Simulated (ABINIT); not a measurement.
# A GW chain in ABINIT: AgBr (Bromargyrite), part 2 of 3

How does a plane-wave GW calculation on AgBr (Bromargyrite) run from the first input to the gap?

ABINIT 10.8.3; PBE and many-body steps on it, plane waves. Known limits of the many-body steps: not at the basis limit; d shell near the gap, gap tends to lie low; no spin-orbit coupling; coarse k mesh.

So far. Step 2 (Ground state): The gap is indirect, with the least direct gap 1.87 eV higher.

### 3. Bands along the symmetry lines

Level of this step: DFT, PBE, plane waves, norm-conserving pseudopotentials (ABINIT).

The cheap functional maps the bands first; the places of the edges decide which points the dearer methods must see.

run.abi

```
acell 3*1.0 Angstrom
rprim 
  0.000000000000 2.887250000000 2.887250000000
  2.887250000000 0.000000000000 2.887250000000
  2.887250000000 2.887250000000 0.000000000000
ntypat 2
znucl 47 35
natom 2
typat 1 2
xred 
  0.000000000000 0.000000000000 0.000000000000
  0.500000000000 0.500000000000 0.500000000000
pp_dirpath "pseudos"
pseudos "Ag.upf, Br.upf"
ecut 37
iscf -2
irdden 1
kptopt 0
nkpt 50
kpt 
  0.00000000 0.00000000 0.00000000
  0.06250000 0.00000000 0.06250000
  0.12500000 0.00000000 0.12500000
  0.18750000 0.00000000 0.18750000
  0.25000000 0.00000000 0.25000000
  0.31250000 0.00000000 0.31250000
  0.37500000 0.00000000 0.37500000
  0.43750000 0.00000000 0.43750000
  0.50000000 0.00000000 0.50000000
  0.51562500 0.03125000 0.51562500
  0.53125000 0.06250000 0.53125000
  0.54687500 0.09375000 0.54687500
  0.56250000 0.12500000 0.56250000
  0.57812500 0.15625000 0.57812500
  0.59375000 0.18750000 0.59375000
  0.60937500 0.21875000 0.60937500
  0.62500000 0.25000000 0.62500000
  0.37500000 0.37500000 0.75000000
  0.32812500 0.32812500 0.65625000
  0.28125000 0.28125000 0.56250000
  0.23437500 0.23437500 0.46875000
  0.18750000 0.18750000 0.37500000
  0.14062500 0.14062500 0.28125000
  0.09375000 0.09375000 0.18750000
  0.04687500 0.04687500 0.09375000
  0.00000000 0.00000000 0.00000000
  0.06250000 0.06250000 0.06250000
  0.12500000 0.12500000 0.12500000
  0.18750000 0.18750000 0.18750000
  0.25000000 0.25000000 0.25000000
  0.31250000 0.31250000 0.31250000
  0.37500000 0.37500000 0.37500000
  0.43750000 0.43750000 0.43750000
  0.50000000 0.50000000 0.50000000
  0.50000000 0.46875000 0.53125000
  0.50000000 0.43750000 0.56250000
  0.50000000 0.40625000 0.59375000
  0.50000000 0.37500000 0.62500000
  0.50000000 0.34375000 0.65625000
  0.50000000 0.31250000 0.68750000
  0.50000000 0.28125000 0.71875000
  0.50000000 0.25000000 0.75000000
  0.50000000 0.21875000 0.71875000
  0.50000000 0.18750000 0.68750000
  0.50000000 0.15625000 0.65625000
  0.50000000 0.12500000 0.62500000
  0.50000000 0.09375000 0.59375000
  0.50000000 0.06250000 0.56250000
  0.50000000 0.03125000 0.53125000
  0.50000000 0.00000000 0.50000000
istwfk *1
nband 20
nbdbuf 2
tolwfr 1e-08
nstep 40
prtwf 0
prtvol 0
indata_prefix "in"
outdata_prefix "out"
tmpdata_prefix "tmp"
```

Launch:

```
OMP_NUM_THREADS=1 mpirun -n 4 abinit run.abi > log
```

Numbers of over 12 decimals in the logs are rounded to 6 here.

What it wrote:

```text
.Version 10.8.3 of ABINIT. v10.8.2 released Aug 2026.

 Symmetries : space group Fm -3 m (#225); Bravais cF (face-center cubic)
[... echo of the input left out ...]
== DATASET  1 ==================================================================
-   mpi_nproc: 4, omp_nthreads: 1 (-1 if OMP is not activated)

--- !DatasetInfo
iteration_state: {dtset: 1, }
dimensions: {natom: 2, nkpt: 50, mband: 20, nsppol: 1, nspinor: 1, nspden: 1, mpw: 3523, }
cutoff_energies: {ecut:  37.0, pawecutdg:  -1.0, }
electrons: {nelect:   2.60000000E+01, charge:   0.00000000E+00, occopt:   1.00000000E+00, tsmear:   1.00000000E-02, }

 Real(R)+Recip(G) space primitive vectors, cartesian coordinates (Bohr,Bohr^-1):
 R(1)=  0.0000000  5.4561118  5.4561118  G(1)= -0.0916404  0.0916404  0.0916404
 R(2)=  5.4561118  0.0000000  5.4561118  G(2)=  0.0916404 -0.0916404  0.0916404
 R(3)=  5.4561118  5.4561118  0.0000000  G(3)=  0.0916404  0.0916404 -0.0916404
 Unit cell volume ucvol=  3.2484768E+02 bohr^3
 Angles (23,13,12)=  6.00000000E+01  6.00000000E+01  6.00000000E+01 degrees

 getcut: wavevector=  0.0000  0.0000  0.0000  ngfft=  45  45  45
         ecut(hartree)=     37.000   => boxcut(ratio)=   2.08252

--- Pseudopotential description ------------------------------------------------
- Ag Generated using ONCVPSP code by D. R. Hamann
- 47.00000  19.00000  171031                  znucl, zion, pspdat
12 -101130 2 -1 1538                          pspcod,pspxc,lmax,lloc,mmax
     nproj     2     2     2
  pspatm : epsatm=   27.55768671
         --- l  ekb(1:nproj) -->
             0    9.557566   -0.414742
             1    3.443234   -0.133519
             2   -1.597169   -0.391124
 pspatm: atomic psp has been read  and splines computed

- Br Generated using ONCVPSP code by D. R. Hamann
- 35.00000   7.00000  171031                  znucl, zion, pspdat
12 -101130 2 -1 1098                          pspcod,pspxc,lmax,lloc,mmax
     nproj     2     2     2
  pspatm : epsatm=   11.64859065
         --- l  ekb(1:nproj) -->
[...]
pspatm: atomic psp has been read  and splines computed

--------------------------------------------------------------------------------

================================================================================
 prteigrs : about to open file out_EIG
 Non-SCF case, kpt    1 (  0.00000  0.00000  0.00000), residuals and eigenvalues=
  2.55E-09  1.16E-09  1.69E-09  6.89E-09  1.71E-09  2.91E-09  9.78E-09  9.93E-09
  5.41E-09  7.74E-09  4.62E-09  8.12E-09  6.66E-09  7.12E-10  4.94E-09  7.58E-09
  2.75E-09  7.04E-09  8.50E-09  2.22E-09
 -3.1393E+00 -1.7987E+00 -1.7987E+00 -1.7987E+00 -3.7877E-01  7.1318E-02
  7.1318E-02  7.1318E-02  7.1331E-02  7.1331E-02  1.0269E-01  1.0269E-01
  1.0269E-01  1.9618E-01  5.3632E-01  5.3632E-01  5.3632E-01  5.8355E-01
  6.0253E-01  6.0253E-01
 Non-SCF case, kpt    2 (  0.06250  0.00000  0.06250), residuals and eigenvalues=
[...]
6.0453E-01  6.1555E-01
 Non-SCF case, kpt    3 (  0.12500  0.00000  0.12500), residuals and eigenvalues=
[...]
7.86E-09  6.35E-09  4.00E-06  4.30E-05
[...]
6.4412E-01  6.4481E-01
[...]
Non-SCF case, kpt   49 (  0.50000  0.03125  0.53125), residuals and eigenvalues=
[...]
7.1649E-01  7.2088E-01
 Non-SCF case, kpt   50 (  0.50000  0.00000  0.50000), residuals and eigenvalues=
[...]
6.1753E-02  7.0441E-02  7.0441E-02  7.6982E-02  8.5740E-02  8.5740E-02
  8.9025E-02  2.3161E-01  4.3198E-01  5.0194E-01  5.7441E-01  5.7441E-01
  7.1947E-01  7.1977E-01

--- !ResultsGS
iteration_state: {dtset: 1, }
comment   : Summary of ground state results
lattice_vectors:
- [  0.0000000,   5.4561118,   5.4561118, ]
- [  5.4561118,   0.0000000,   5.4561118, ]
- [  5.4561118,   5.4561118,   0.0000000, ]
lattice_lengths: [   7.71611,    7.71611,    7.71611, ]
lattice_angles: [ 60.000,  60.000,  60.000, ] # degrees, (23, 13, 12)
lattice_volume:   3.2484768E+02
convergence: {deltae:  0.000E+00, res2:  0.000E+00, residm:  9.983E-09, diffor:  0.000E+00, }
etotal    :  -1.70774754E+02
entropy   :   0.00000000E+00
fermie    :   1.71325998E-01
cartesian_stress_tensor: null
pressure_GPa: null
xred      :
- [  0.0000E+00,   0.0000E+00,   0.0000E+00, Ag]
- [  5.0000E-01,   5.0000E-01,   5.0000E-01, Br]
cartesian_forces: null
force_length_stats: {min: null, max: null, mean: null, }

 Integrated electronic density in atomic spheres:
 ------------------------------------------------
 Atom  Sphere_radius  Integrated_density
[...]
================================================================================

 ----iterations are completed or convergence reached----

 Mean square residual over all n,k,spin=   45.901E-10; max=  99.828E-10
 reduced coordinates (array xred) for    2 atoms
       0.000000000000      0.000000000000      0.000000000000
       0.500000000000      0.500000000000      0.500000000000

 cartesian coordinates (angstrom) at end:
[...]
length scales=  1.889726125908  1.889726125908  1.889726125908 bohr
              =  1.000000000000  1.000000000000  1.000000000000 angstroms
 prteigrs : about to open file out_EIG
 Eigenvalues (hartree) for nkpt=  50  k points:
 kpt#   1, nband= 20, wtk=  1.00000, kpt=  0.0000  0.0000  0.0000 (reduced coord)
[...]
kpt#   2, nband= 20, wtk=  1.00000, kpt=  0.0625  0.0000  0.0625 (reduced coord)
[...]
kpt#   3, nband= 20, wtk=  1.00000, kpt=  0.1250  0.0000  0.1250 (reduced coord)
[...]
kpt#  49, nband= 20, wtk=  1.00000, kpt=  0.5000  0.0313  0.5313 (reduced coord)
[...]
0.56817    0.57582    0.71649    0.72088
 kpt#  50, nband= 20, wtk=  1.00000, kpt=  0.5000  0.0000  0.5000 (reduced coord)
  -3.13926   -1.79875   -1.79872   -1.79872   -0.36207    0.01888    0.06175    0.07044
   0.07044    0.07698    0.08574    0.08574    0.08902    0.23161    0.43198    0.50194
   0.57441    0.57441    0.71947    0.71977

== END DATASET(S) ==============================================================
================================================================================

 -outvars: echo values of variables after computation  --------
            nband          20
             nkpt          50
          spgroup         225
 [... the other variables as echoed above ...]

 Calculation completed.
```

Run time: 18 s. Hardware: 4 MPI ranks of Arm Neoverse V1, shared host; peak memory 0.31 GiB.

This step gave:

```
gap                        : 0.6762 eV
k of the valence top       : 0.5, 0.5, 0.5
k of the conduction bottom : 0, 0, 0
least direct gap           : 2.544 eV
```

The gap is 0.676 eV, as in the run before at this level.

The electronic bands at the labelled points (eV, zero at the top of the highest filled band):

```
    point  band 10  band 11  band 12  band 13  band 14  band 15  band 16  band 17
        Γ    -2.72    -1.87    -1.87    -1.87     0.68     9.93     9.93     9.93
  halfway    -2.64    -1.81    -1.81    -1.60     3.25     6.69     7.86     9.48
        X    -2.57    -2.33    -2.33    -2.24     1.64     7.09     9.00    10.97
  halfway    -2.34    -2.28    -2.08    -1.93     2.05     7.09     8.75    10.34
        U    -2.38    -2.16    -1.97    -1.17     2.98     6.84     8.21     9.15
jump to K    -2.38    -2.16    -1.97    -1.17     2.98     6.84     8.21     9.15
  halfway    -2.49    -2.00    -1.74    -0.20     3.75     6.49     7.50     7.83
        Γ    -2.72    -1.87    -1.87    -1.87     0.68     9.93     9.93     9.93
  halfway    -2.58    -2.25    -0.74    -0.74     2.86     7.17     8.25     8.25
        L    -2.43    -2.10     0.00     0.00     3.79     6.49     6.81     6.81
  halfway    -2.42    -2.14    -1.17    -0.59     4.48     5.27     7.84     7.90
        W    -2.32    -2.23    -2.23    -1.48     3.76     7.15     7.68     7.68
  halfway    -2.33    -2.33    -2.27    -1.72     2.47     7.18     8.53     9.07
        X    -2.57    -2.33    -2.33    -2.24     1.64     7.09     9.00    10.97
```

### 4. Empty states on the mesh, 4×4×4 mesh, 99 bands

The sums over transitions need many empty states on a uniform mesh; this step solves for them.

run.abi

```
acell 3*1.0 Angstrom
rprim 
  0.000000000000 2.887250000000 2.887250000000
  2.887250000000 0.000000000000 2.887250000000
  2.887250000000 2.887250000000 0.000000000000
ntypat 2
znucl 47 35
natom 2
typat 1 2
xred 
  0.000000000000 0.000000000000 0.000000000000
  0.500000000000 0.500000000000 0.500000000000
pp_dirpath "pseudos"
pseudos "Ag.upf, Br.upf"
ecut 37
ngkpt 4 4 4
nshiftk 1
shiftk 0 0 0
kptopt 1
chksymbreak 0
irdden 1
istwfk *1
nband 99
prtvol 0
optdriver 6
gwr_task "HDIAGO"
paral_kgb 0
occopt 1
indata_prefix "in"
outdata_prefix "out"
tmpdata_prefix "tmp"
```

What it wrote:

```text
[banner, memory and clock lines left out]
.Version 10.8.3 of ABINIT. v10.8.2 released Aug 2026.

 Symmetries : space group Fm -3 m (#225); Bravais cF (face-center cubic)
[... echo of the input left out ...]
== DATASET  1 ==================================================================
-   mpi_nproc: 4, omp_nthreads: 1 (-1 if OMP is not activated)

--- !DatasetInfo
iteration_state: {dtset: 1, }
dimensions: {natom: 2, nkpt: 8, mband: 99, nsppol: 1, nspinor: 1, nspden: 1, mpw: 3512, }
cutoff_energies: {ecut:  37.0, pawecutdg:  -1.0, }
electrons: {nelect:   2.60000000E+01, charge:   0.00000000E+00, occopt:   1.00000000E+00, tsmear:   1.00000000E-02, }

.Using double precision arithmetic; gwpc =  8

- Reading GS density from: in_DEN

--- Pseudopotential description ------------------------------------------------
- Ag Generated using ONCVPSP code by D. R. Hamann
- 47.00000  19.00000  171031                  znucl, zion, pspdat
12 -101130 2 -1 1538                          pspcod,pspxc,lmax,lloc,mmax
     nproj     2     2     2
  pspatm : epsatm=   27.55768671
         --- l  ekb(1:nproj) -->
             0    9.557566   -0.414742
             1    3.443234   -0.133519
             2   -1.597169   -0.391124
 pspatm: atomic psp has been read  and splines computed

- Br Generated using ONCVPSP code by D. R. Hamann
- 35.00000   7.00000  171031                  znucl, zion, pspdat
12 -101130 2 -1 1098                          pspcod,pspxc,lmax,lloc,mmax
     nproj     2     2     2
  pspatm : epsatm=   11.64859065
         --- l  ekb(1:nproj) -->
             0    8.455549    0.878460
             1    5.292495    0.880691
             2    2.589748    0.385882
 pspatm: atomic psp has been read  and splines computed

   1.01936321E+03                                ecore*ucvol(ha*bohr**3)

 Total charge density [el/Bohr^3]
)     Maximum=    2.1427E+00  at reduced coord.    0.0667    0.9111    0.9778
)     Minimum=    2.0579E-03  at reduced coord.    0.5111    0.4889    0.4889
   Integrated=    2.6000E+01

 === KS gaps after direct diagonalization ===
 Indirect band gap semiconductor
 Fundamental gap:     0.676 (eV)
   VBM:     4.662 (eV) at k: [ 5.0000E-01,  0.0000E+00,  0.0000E+00]
   CBM:     5.338 (eV) at k: [ 0.0000E+00,  0.0000E+00,  0.0000E+00]
 Direct gap:         2.544 (eV) at k: [ 0.0000E+00,  0.0000E+00,  0.0000E+00]

== END DATASET(S) ==============================================================

 -outvars: echo values of variables after computation  --------
           etotal      0.0000000000E+00
            nband          99
             nkpt           8
          spgroup         225
 [... the other variables as echoed above ...]

 Calculation completed.
```

It took 68 s on 4 MPI ranks; peak memory 2.8 GiB; 4.6 min of CPU time.

This step gave:

```
gap                                                           : 0.6764 eV
k of the valence top                                          : 0.5, 0, 0
k of the conduction bottom                                    : 0, 0, 0
least direct gap                                              : 2.544 eV
k points computed                                             : 8
lowest point of the top converged band, above the valence top : 72.4333 eV
```

On this mesh the gap is 0.676 eV.

### 5. Screening, 4×4×4 mesh, 91 bands, screening to 136.1 eV

The RPA dielectric matrix is built and inverted for each q.

This step: RPA screening on PBE, plane waves, norm-conserving pseudopotentials.

Edit run.abi of step 4 so:

```diff
@@ -20,10 +20,11 @@
 chksymbreak 0
-irdden 1
 istwfk *1
-nband 99
-prtvol 0
-optdriver 6
-gwr_task "HDIAGO"
-paral_kgb 0
 occopt 1
+irdwfk 1
+optdriver 3
+nband 91
+ecuteps 5
+inclvkb 2
+awtr 1
+symchi 1
 indata_prefix "in"
```

What it wrote:

```text
.Version 10.8.3 of ABINIT. v10.8.2 released Aug 2026.

 Symmetries : space group Fm -3 m (#225); Bravais cF (face-center cubic)
[... echo of the input left out ...]
== DATASET  1 ==================================================================
-   mpi_nproc: 4, omp_nthreads: 1 (-1 if OMP is not activated)

--- !DatasetInfo
iteration_state: {dtset: 1, }
dimensions: {natom: 2, nkpt: 8, mband: 91, nsppol: 1, nspinor: 1, nspden: 1, mpw: 3512, }
cutoff_energies: {ecut:  37.0, pawecutdg:  -1.0, }
electrons: {nelect:   2.60000000E+01, charge:   0.00000000E+00, occopt:   1.00000000E+00, tsmear:   1.00000000E-02, }

 SCREENING: Calculation of the susceptibility and dielectric matrices

 Based on a program developped by R.W. Godby, V. Olevano, G. Onida, and L. Reining.
 Incorporated in ABINIT by V. Olevano, G.-M. Rignanese, and M. Torrent.
.Using double precision arithmetic ; gwpc =  8

[... cell and pseudopotentials left out ...]
--------------------------------------------------------------------------------

 ==== K-mesh for the wavefunctions ====
 Number of points in the irreducible wedge :     8
[... list of points left out ...]
 Together with 48 symmetry operations and time-reversal symmetry
 yields    64 points in the full Brillouin Zone.

 ==== Q-mesh for the screening function ====
 Number of points in the irreducible wedge :     8
[... list of points left out ...]
 Together with 48 symmetry operations and time-reversal symmetry
 yields    64 points in the full Brillouin Zone.

 setmesh: FFT mesh size selected  =    30x   30x   30
          total number of points  =        27000

 vcoul_init : cutoff-mode = AUXILIARY_FUNCTION
 q-points for optical limit:   1
     1)      0.000010    0.000020    0.000030

- screening: taking advantage of time-reversal symmetry
- Maximum band index for partially occupied states nbvw = 13
- Remaining bands to be divided among processors   nbcw = 78
- Number of bands treated by each node ~19

 Number of electrons calculated from density =   26.0000; Expected =   26.0000
 average of density, n =  0.080038
 r_s =    1.4395
 omega_plasma =   27.2899 [eV]

 calculating chi0 at frequencies [eV] :
  1    0.000000E+00    0.000000E+00
  2    0.000000E+00    2.728993E+01

--------------------------------------------------------------------------------
  q-point number  1        q = ( 0.000000, 0.000000, 0.000000) [r.l.u.]
--------------------------------------------------------------------------------
[... chi0 elements left out ...]
 For q-point:  0.000010 0.000020 0.000030
  dielectric constant =   6.7310
  dielectric constant without local fields =   7.2662

  Average fulfillment of the sum rule on Im[epsilon] for q-point    1 :     62.69  [%]
[... wings left out ...]
  q-point number  2        q = ( 0.250000, 0.000000, 0.000000) [r.l.u.]
--------------------------------------------------------------------------------
[... chi0 elements left out ...]
  Average fulfillment of the sum rule on Im[epsilon] for q-point    2 :     76.87  [%]

 [... 6 further q-points ...]
```

Elapsed: 25 s, on 4 MPI ranks; peak memory 0.83 GiB; 99 s of CPU time.

This step gave:

```yaml
eps_infinity_with_local_fields_on_this_mesh_along_the_program_s_q_direction: 6.731
the_same_without_local_fields: 7.266
plasma_frequency: 27.29 eV
plane_waves_in_the_screening_matrix: 169
```

Local fields lower ε∞ by 7 %. On a Γ-centred mesh this coarse the value itself is usually too large, while a short band sum pulls it down.

[end of part 2 of 3]

[Paths, hosts, dates, memory and timing lines, banners, echoed tables and standing remarks are left out of the program output.]

[Logs are printed without paths, hosts, clocks, repeated set-up lines and the standing remarks that a program may print on its own settings, such as how far it seeks lower states.]

[Runs of the session that timed out or met a known fault of the program may be left out.]

[Hosts, paths, dates, database ids (printed as entryN), source tags and the programs' standing remarks are cut or masked in the printed files.]

[G0W0 gaps are taken among the corrected bands and points alone; a level outside them can change the order at an edge.]

[Where the unnamed code stands beside ABINIT at settings called matched, ABINIT's density can come from a denser mesh and the files from another edition; pairs whose starting gaps differed by over 0.03 eV were left out, so agreement reads better than it is.]
